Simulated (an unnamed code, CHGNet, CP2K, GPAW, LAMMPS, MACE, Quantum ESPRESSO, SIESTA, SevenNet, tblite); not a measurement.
## Codes compared on glassy 54P2O5-23K2O-23MgO (mol %) (64 atoms)

Aim: run glassy 54P2O5-23K2O-23MgO (mol %) (64 atoms) in several programs and set results side by side. A plane-wave run serves as the reference.

Program: Quantum ESPRESSO 7.5. Level of theory: Kohn-Sham DFT, PBE, SSSP efficiency 1.3.0 pseudopotentials, plane waves. Results are calculated unless marked as measured.

## Step 1: The structure

The cell holds 64 atoms: 14 P, 6 K, 3 Mg and 41 O. Cell: a = 9.764 Å, b = 9.764 Å, c = 9.764 Å, α = 90.0°, β = 90.0°, γ = 90.0°. 64 atoms (14 P, 6 K, 3 Mg, 41 O) placed at random at 2.49 g/cm³, melted at 4000 K for 10 ps at fixed volume with the Morse and Coulomb pair potential with partial charges (Pedone, Malavasi, Menziani, Cormack and Segre, J. Phys. Chem. B 110, 11780 (2006)). Quenched from 4000 K to 300 K at 6 K/ps and fixed volume, held 10 ps at zero pressure, then minimised at fixed cell.

## Step 2: Plane-wave reference

pw.in reads:

```
&control
  calculation = 'scf'
  pseudo_dir = './pseudo'
  outdir = './tmp'
  disk_io = 'none'
  tprnfor = .true.
  tstress = .true.
/
&system
  ibrav = 0
  nat = 64
  ntyp = 4
  ecutwfc = 60
  ecutrho = 480
  nosym = .true.
  occupations = 'smearing'
  smearing = 'fd'
  degauss = 0.003675
/
&electrons
  conv_thr = 3.2e-07
  electron_maxstep = 100
  mixing_beta = 0.4
  mixing_mode = 'plain'
  diagonalization = 'david'
/
ATOMIC_SPECIES
P 30.974 P.upf
K 39.098 K.upf
Mg 24.305 Mg.upf
O 15.999 O.upf
CELL_PARAMETERS angstrom
9.76442 0.00000 0.00000
0.00000 9.76442 0.00000
0.00000 0.00000 9.76442
ATOMIC_POSITIONS crystal
P 0.58624 0.11910 0.04195
P 0.68347 0.41500 0.07188
P 0.92381 0.42807 0.86267
P 0.95038 0.78677 0.20066
P 0.78533 0.24131 0.64908
P 0.30080 0.00149 0.09302
P 0.53568 0.57800 0.50153
P 0.67954 0.97703 0.77472
P 0.28366 0.19194 0.69372
P 0.20483 0.88369 0.67406
P 0.44126 0.28191 0.43063
P 0.47976 0.66104 0.05823
[... 48 atom lines left out ...]
O 0.16736 0.09097 0.07985
O 0.07292 0.72043 0.26973
O 0.93574 0.56521 0.79333
O 0.74506 0.39271 0.20918
K_POINTS gamma
```

Started as:

```bash
$ OMP_NUM_THREADS=1 mpirun -np 2 pw.x -in pw.in > output.txt
```

What it wrote:

```text
Program PWSCF
     gamma-point specific algorithms are used
     Parallelization info
     sticks:   dense  smooth     PW     G-vecs:    dense   smooth      PW
     Min        6497    3253    808               557865   197255   24656
     Max        6500    3256    809               557868   197256   24661
     Sum       12997    6509   1617              1115733   394511   49317
     bravais-lattice index     =            0
     lattice parameter (alat)  =      18.4521  a.u.
     unit-cell volume          =    6282.5500 (a.u.)^3
     number of atoms/cell      =           64
     number of atomic types    =            4
     number of electrons       =       376.00
     number of Kohn-Sham states=          226
     kinetic-energy cutoff     =      60.0000  Ry
[... lines left out ...]
     scf convergence threshold =      3.2E-07
[... lines left out ...]
     number of k points=     1  Fermi-Dirac smearing, width (Ry)=  0.0037
[... lines left out ...]
     total energy              =   -2683.71907451 Ry
[... lines left out ...]
     total energy              =   -2687.50935718 Ry
[... lines left out ...]
     total energy              =   -2687.60213903 Ry
[... lines left out ...]
     total energy              =   -2687.62722366 Ry
[... lines left out ...]
     total energy              =   -2687.62722680 Ry
[... lines left out ...]
   -26.7035 -26.3331 -25.6325 -25.0735 -24.9557 -24.4095 -20.4506 -19.8687
   -19.6342 -19.3546 -19.0369 -18.9612 -18.7680 -18.5779 -18.4862 -18.2350
   -18.0466 -17.7358 -17.5742 -17.4146 -17.1923 -16.6598 -16.4536 -16.3588
[...]
10.5009  10.5320  10.5810  10.6743  10.7453  10.8225  10.8963  10.9210
    11.0075  11.1183  11.1863  11.2532  11.3243  11.3671  11.3956  11.4581
    11.5058  11.6155
     the Fermi energy is     4.7432 ev
!    total energy              =   -2687.62722706 Ry
     estimated scf accuracy    <       0.00000010 Ry
     smearing contrib. (-TS)   =      -0.00000000 Ry
     internal energy E=F+TS    =   -2687.62722706 Ry
     The total energy is F=E-TS. E is the sum of the following terms:
     one-electron contribution =   -1027.42561947 Ry
     hartree contribution      =     702.39206411 Ry
     xc contribution           =    -446.68864258 Ry
     ewald contribution        =   -1099.97830613 Ry
     one-center paw contrib.   =    -815.92672300 Ry
     convergence has been achieved in  12 iterations
     Forces acting on atoms (cartesian axes, Ry/au):
     atom    1 type  1   force =     0.09534496   -0.03616014    0.05188895
     atom    2 type  1   force =     0.04586479   -0.01219901    0.03345796
     atom    3 type  1   force =     0.05865255   -0.00524868    0.04116637
[...]
atom   63 type  4   force =    -0.01218219    0.04996625   -0.03387107
     atom   64 type  4   force =     0.02386727   -0.00059937    0.03906013
     Total force =     0.687647     Total SCF correction =     0.000813
     Computing stress (Cartesian axis) and pressure
          total   stress  (Ry/bohr**3)                   (kbar)     P=       41.91
   0.00027371   0.00000552  -0.00003225           40.26        0.81       -4.74
   0.00000552   0.00032144  -0.00001596            0.81       47.29       -2.35
  -0.00003225  -0.00001596   0.00025964           -4.74       -2.35       38.19
     Message from routine punch:
     Nothing written, as per user request (disk_io='none')
```

Wall time 6.2 min (2 MPI ranks of AMD EPYC 7R13 (Zen 3), shared host); peak memory 2.6 GiB; 12 min of CPU time.

Banners, paths, timers and routine set-up lines are dropped from the logs unmarked, and long logs keep their key lines alone; longer cuts are marked.

Numbers from this run:

```
r.m.s. force component                           : 1.276 eV/Å
longest force                                    : 6.313 eV/Å
pressure                                         : 4.191 GPa
gap (highest filled to lowest empty level) : 3.541 eV
```

## Step 3: The other programs

The programs:
- CHGNet: machine-learned potential, published weights.
- CP2K 2026.2: Gaussian basis with GTH pseudopotentials and a plane-wave density; labels give functional, basis (MOLOPT sets; SR short-range, UZH the newer set with its own potentials), grid cutoff/relative cutoff and solver (OT: orbital transformation; TRS4, TC2, SIGN: linear-scaling purification with its sparsity filter), or its built-in tight binding.
- GPAW 26.7.0: PAW with atomic orbitals (LCAO), plane waves or a real-space grid of spacing h.
- MACE: machine-learned potential, published weights.
- Quantum ESPRESSO 7.5: plane waves; labels (QE) give functional, pseudopotential set and cutoffs of waves/density.
- SIESTA 5.4.2: numerical atomic orbitals, whose automatically made sets are far from complete, with PseudoDojo norm-conserving potentials that we converted to its format (checked against plane waves on the same files for H, C, O, Si, Ge and Ca alone); labels give functional, basis size, energy shift and mesh cutoff.
- SevenNet: machine-learned potential, published weights.
- tblite 0.8.0: extended tight binding, driven from Python.

All use the same cell and atoms; the electronic-structure runs use the same k-mesh, and an electronic temperature of 580 K (0.05 eV) where levels are smeared.

Differences are against the plane-wave reference, forces as r.m.s. over components; share is that over the reference's r.m.s. force, slope the least-squares factor from reference forces to these. Total energies of different programs have different zeros and aren't compared.

```tsv
run	Δ force, r.m.s. (meV/Å)	share (%)	slope	Δ pressure (GPa)	Δ gap (eV)	cores	CPU time	memory (GiB)
reference	-	-	-	-	-	2	12 min	2.6
CHGNet 0.3.0 potential	254	19.9	0.943	-0.447	-	1	-	-
CP2K PBE, DZVP-MOLOPT-SR, 1200/50 Ry, OT DIIS	202	15.9	1.085	0.570	-0.235	2	-	-
CP2K PBE, DZVP-MOLOPT-SR, 1200/50 Ry, TRS4 filter 1e-04, SCF 1e-05 (coarse)	420	32.9	1.185	1.59	-	2	-	-
CP2K PBE, DZVP-MOLOPT-SR, 1200/50 Ry, TRS4 filter 1e-05, SCF 1e-06	226	17.7	1.098	0.686	-	2	-	-
CP2K PBE, DZVP-MOLOPT-SR, 1200/50 Ry, TRS4 filter 1e-06, SCF 1e-06	226	17.7	1.098	0.686	-	2	-	-
CP2K PBE, DZVP-MOLOPT-SR, 420/50 Ry, OT DIIS (coarse)	452	35.4	1.089	0.654	-0.242	2	-	-
GPAW PBE, LCAO dzp, h 0.18 Å	502	39.4	1.192	-	-0.333	1	-	-
GPAW PBE, LCAO dzp, h 0.18 Å, other mixer settings	503	39.4	1.193	-	-0.334	1	-	-
GPAW PBE, LCAO dzp, h 0.25 Å (coarse)	554	43.4	1.195	-	-0.345	1	-	-
GPAW PBE, LCAO sz(dzp), h 0.18 Å (coarse)	3161	248	1.460	-	-1.26	1	-	-
MACE MP-0b3 medium potential	168	13.2	0.917	-1.31	-	1	-	-
QE PBE, sssp-1.3.0-efficiency, 60/480 Ry, cg	0.187	0.0147	1.000	0.007	2.0e-4	4	55 min	2.7
SIESTA PBE, DZP, shift 0.001 Ry, mesh 500 Ry	278	21.8	1.132	3.24	-0.312	4	-	-
SIESTA PBE, DZP, shift 0.01 Ry, mesh 500 Ry	287	22.5	1.163	1.76	-0.399	2	-	-
SIESTA PBE, TZP, shift 0.01 Ry, mesh 500 Ry	217	17.0	1.124	0.623	-0.408	2	-	-
SevenNet 0 potential	167	13.1	0.937	-1.3	-	1	-	-
tblite GFN1-xTB	1321	104	1.050	1.84	-	1	-	-
```

Rows marked coarse were listed beforehand as settings not expected to be converged; some can still land near the reference.

CPU time is summed over cores on a shared host, where runs went side by side, so it is rough. Memory under MPI is the largest rank's times the ranks.

Runs without a result: CP2K GFN1-xTB, OT DIIS (not converged, the SCF not settling).

Mean charges by element (e), by run and scheme:

```tsv
run	scheme	P	K	Mg	O
CP2K PBE, DZVP-MOLOPT-SR, 1200/50 Ry, OT DIIS	Mulliken	+0.72	+0.65	+1.34	-0.44
CP2K PBE, DZVP-MOLOPT-SR, 1200/50 Ry, OT DIIS	Hirshfeld	+0.51	+0.35	+0.60	-0.27
CP2K PBE, DZVP-MOLOPT-SR, 1200/50 Ry, TRS4 filter 1e-05, SCF 1e-06	Mulliken	+0.71	+0.65	+1.34	-0.44
CP2K PBE, DZVP-MOLOPT-SR, 1200/50 Ry, TRS4 filter 1e-06, SCF 1e-06	Mulliken	+0.71	+0.65	+1.34	-0.44
SIESTA PBE, DZP, shift 0.001 Ry, mesh 500 Ry	Hirshfeld	+0.49	+0.35	+0.61	-0.26
SIESTA PBE, DZP, shift 0.01 Ry, mesh 500 Ry	Hirshfeld	+0.43	+0.30	+0.55	-0.23
SIESTA PBE, TZP, shift 0.01 Ry, mesh 500 Ry	Hirshfeld	+0.44	+0.31	+0.56	-0.24
tblite GFN1-xTB	Mulliken	+0.55	+0.57	+0.89	-0.33
```

Within one program, basis, potentials and functional, energies share a zero. Each run against its twin at the usual cutoff or grid and solver:

```tsv
run	twin	Δ energy (meV/atom)	Δ force, r.m.s. (meV/Å)	CPU time over the twin's
CP2K PBE, DZVP-MOLOPT-SR, 1200/50 Ry, TRS4 filter 1e-04, SCF 1e-05	DZVP-MOLOPT-SR, 1200/50 Ry, OT DIIS	9.09	261	-
CP2K PBE, DZVP-MOLOPT-SR, 1200/50 Ry, TRS4 filter 1e-05, SCF 1e-06	DZVP-MOLOPT-SR, 1200/50 Ry, OT DIIS	0.0713	40.8	-
CP2K PBE, DZVP-MOLOPT-SR, 1200/50 Ry, TRS4 filter 1e-06, SCF 1e-06	DZVP-MOLOPT-SR, 1200/50 Ry, OT DIIS	0.105	40.8	-
CP2K PBE, DZVP-MOLOPT-SR, 420/50 Ry, OT DIIS	DZVP-MOLOPT-SR, 1200/50 Ry, OT DIIS	-9.15	404	-
GPAW PBE, LCAO dzp, h 0.18 Å, other mixer settings	LCAO dzp, h 0.18 Å	0	3.02	-
GPAW PBE, LCAO dzp, h 0.25 Å	LCAO dzp, h 0.18 Å	336	231	-
QE PBE, sssp-1.3.0-efficiency, 60/480 Ry, cg	sssp-1.3.0-efficiency, 60/480 Ry	0	0.187	4.5 (this twin ran on 2 cores)
```

## Step 4: Outcome

```yaml
reference_r_m_s_force_component: 1.28 eV/Å
nearest_in_forces: QE PBE, sssp-1.3.0-efficiency, 60/480 Ry, cg, 0.015 %
farthest_in_forces: GPAW PBE, LCAO sz(dzp), h 0.18 Å (coarse), 248 %
```

With the reference's own potentials and cutoffs, another solver or threshold moves forces by 0.015 % (QE PBE, sssp-1.3.0-efficiency, 60/480 Ry, cg). The PBE runs in local orbitals, coarse settings apart, differ by 16 % (CP2K PBE, DZVP-MOLOPT-SR, 1200/50 Ry, OT DIIS) to 39 % (GPAW PBE, LCAO dzp, h 0.18 Å, other mixer settings); basis, grid and potentials can all enter. Tight binding differs by 104 % (tblite GFN1-xTB); it is another model, with fitted parameters of its own, and the xTB methods hold dispersion. Machine-learned potentials differ by 13 % (SevenNet 0 potential) to 20 % (CHGNet 0.3.0 potential); they were trained on other programs' data. Runs with settings chosen to be coarse differ by 33 % (CP2K PBE, DZVP-MOLOPT-SR, 1200/50 Ry, TRS4 filter 1e-04, SCF 1e-05) to 248 % (GPAW PBE, LCAO sz(dzp), h 0.18 Å), their programs' other errors included. GPAW PBE, LCAO dzp, h 0.18 Å, other mixer settings stiffens the forces by a factor of 1.19 while following their directions (correlation 0.961); the difference isn't even, but is largest on one element. At the same functional, gaps differ from the reference's 3.54 eV by between -1.26 and +0.00 eV. In pressure, SIESTA PBE, DZP, shift 0.001 Ry, mesh 500 Ry misses by +3.2 GPa, at the same functional. Charges hang on model, scheme and program or settings: among these rows the mean for Mg runs from +0.55 to +1.34 e. With TRS4, tightening the sparsity filter from 1e-04 to 1e-06, and the SCF threshold with it, takes the force difference from the cubic solver from 261 to 41 meV/Å. In the reference: filled and empty levels are parted by 3.54 eV (on the run's k-points); a semilocal functional tends to put such gaps too low. In a disordered cell it changes from sample to sample, and tail or defect levels can set it. Periodic xTB results under one method name differ between programs and library versions. The potentials hold different valence shells: 376 electrons in the reference, 400 in GPAW, 400 in SIESTA and 400 in CP2K with DZVP-MOLOPT-SR; this bears on differences. The reference's pressure holds the uncorrected Pulay stress of its 60 Ry basis, so small pressure differences, and their order, may be the reference's own error. Machine-learned potentials mimic data converged in k, so the reference's own k-point error enters their differences. The quench rate of 6 K/ps is many orders above laboratory rates, so the cell is likely richer in defects and strain than a real sample. The network of bonds at the start is that of the classical potential that made the cell, and needn't be the one that DFT or experiment would give. The reference's pressure of 4.2 GPa belongs to a cell and atoms that aren't relaxed at this level. The electronic-structure runs sample only Γ, in a cell whose shortest periodic width is 10 Å.

[Also dropped from logs without a mark: logging warnings of Python, and SIESTA's first energy breakdown and zero terms.]

[Logs are printed without paths, hosts, clocks, repeated set-up lines and the standing remarks that a program may print on its own settings, such as how far it seeks lower states.]

[Hosts, paths, dates, database ids (printed as entryN), source tags and the programs' standing remarks are cut or masked in the printed files.]
